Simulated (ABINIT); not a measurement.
A series of runs on InP (F-43m).

```
In P
1.0
     0.00000    2.93435    2.93435
     2.93435    0.00000    2.93435
     2.93435    2.93435    0.00000
In P
1 1
Direct
  0.00000 0.00000 0.00000
  0.25000 0.25000 0.25000
```

The cell and positions come from the Crystallography Open Database and are kept as given unless a step says otherwise.

One G0W0 run on PBE (4×4×4 mesh, 187 bands, screening to 179.6 eV, Godby-Needs plasmon pole) corrected all points of the mesh. The rows give the lowest empty level at some of them and its correction, each set counted from its own valence top. Program: ABINIT 10.8.3.

```
               k point  PBE level (eV)  correction (eV)
                     Γ          0.6876            0.660
 (0.500, 0.000, 0.000)           1.489            0.674
 (0.500, 0.500, 0.000)           1.767            0.445
 (0.250, 0.250, 0.000)           2.489            0.613
(-0.250, 0.250, 0.000)           2.997            0.709
(-0.250, 0.500, 0.250)           4.293            0.473
```

**Question.** Fit the values against the PBE level by a straight line and predict the withheld point, (0.500, 0.250, 0.000) (PBE level = 2.554). How good is the prediction?

Least squares: the means are x = 2.287 and y = 0.596 eV; Σ(x − x̄)(y − ȳ) = -0.2497 and Σ(x − x̄)² = 8.034, so the slope is -0.03108.

correction: 0.667 −0.0311 x eV, with an r.m.s. residual of 0.094 eV. It predicts 0.588 eV; the run gave 0.587 eV, a miss of −0.001 eV, 0 % of the range of the series. The miss is well under the scatter of the fit, which is partly luck.

A rigid shift has slope zero. Here the lowest empty band is squeezed by 3.1 %, and over these points the correction spans 0.26 eV. The scatter about the line shows that the correction follows the character of each state, not its energy alone.

Limits: not at the basis limit; mesh may overstate the screening; no spin-orbit coupling; coarse k mesh.

Measured cost of this study's runs, whether or not they are used above (ABINIT, PBE, InP, 2 atoms, cutoff 33 Ha), all on 4 MPI ranks of Arm Neoverse V2, shared host:

| run | k-mesh | bands | screening cutoff | frequencies | wall time |
| --- | --- | --- | --- | --- | --- |
| SCF | 6×6×6 | – | – | – | 11 s |
| states at fixed density | 4×4×4 | 195 | – | – | 39 s |
| screening | 4×4×4 | 187 | 6.6 Ha | plasmon pole | 49 s |
| G0W0 self-energy | 4×4×4 | 187 | 6.6 Ha | plasmon pole | 5.1 min |

Each time is that of one step. Some steps read the files of earlier runs, which need not all be listed here.

[Paths, hosts, dates, memory and timing lines, banners, echoed tables and standing remarks are left out of the program output.]

[Logs are printed without paths, hosts, clocks, repeated set-up lines and the standing remarks that a program may print on its own settings, such as how far it seeks lower states.]

[Runs of the session that timed out or met a known fault of the program may be left out.]

[Hosts, paths, dates, database ids (printed as entryN), source tags and the programs' standing remarks are cut or masked in the printed files.]

[G0W0 gaps are taken among the corrected bands and points alone; a level outside them can change the order at an edge.]

[Where the unnamed code stands beside ABINIT at settings called matched, ABINIT's density can come from a denser mesh and the files from another edition; pairs whose starting gaps differed by over 0.03 eV were left out, so agreement reads better than it is.]
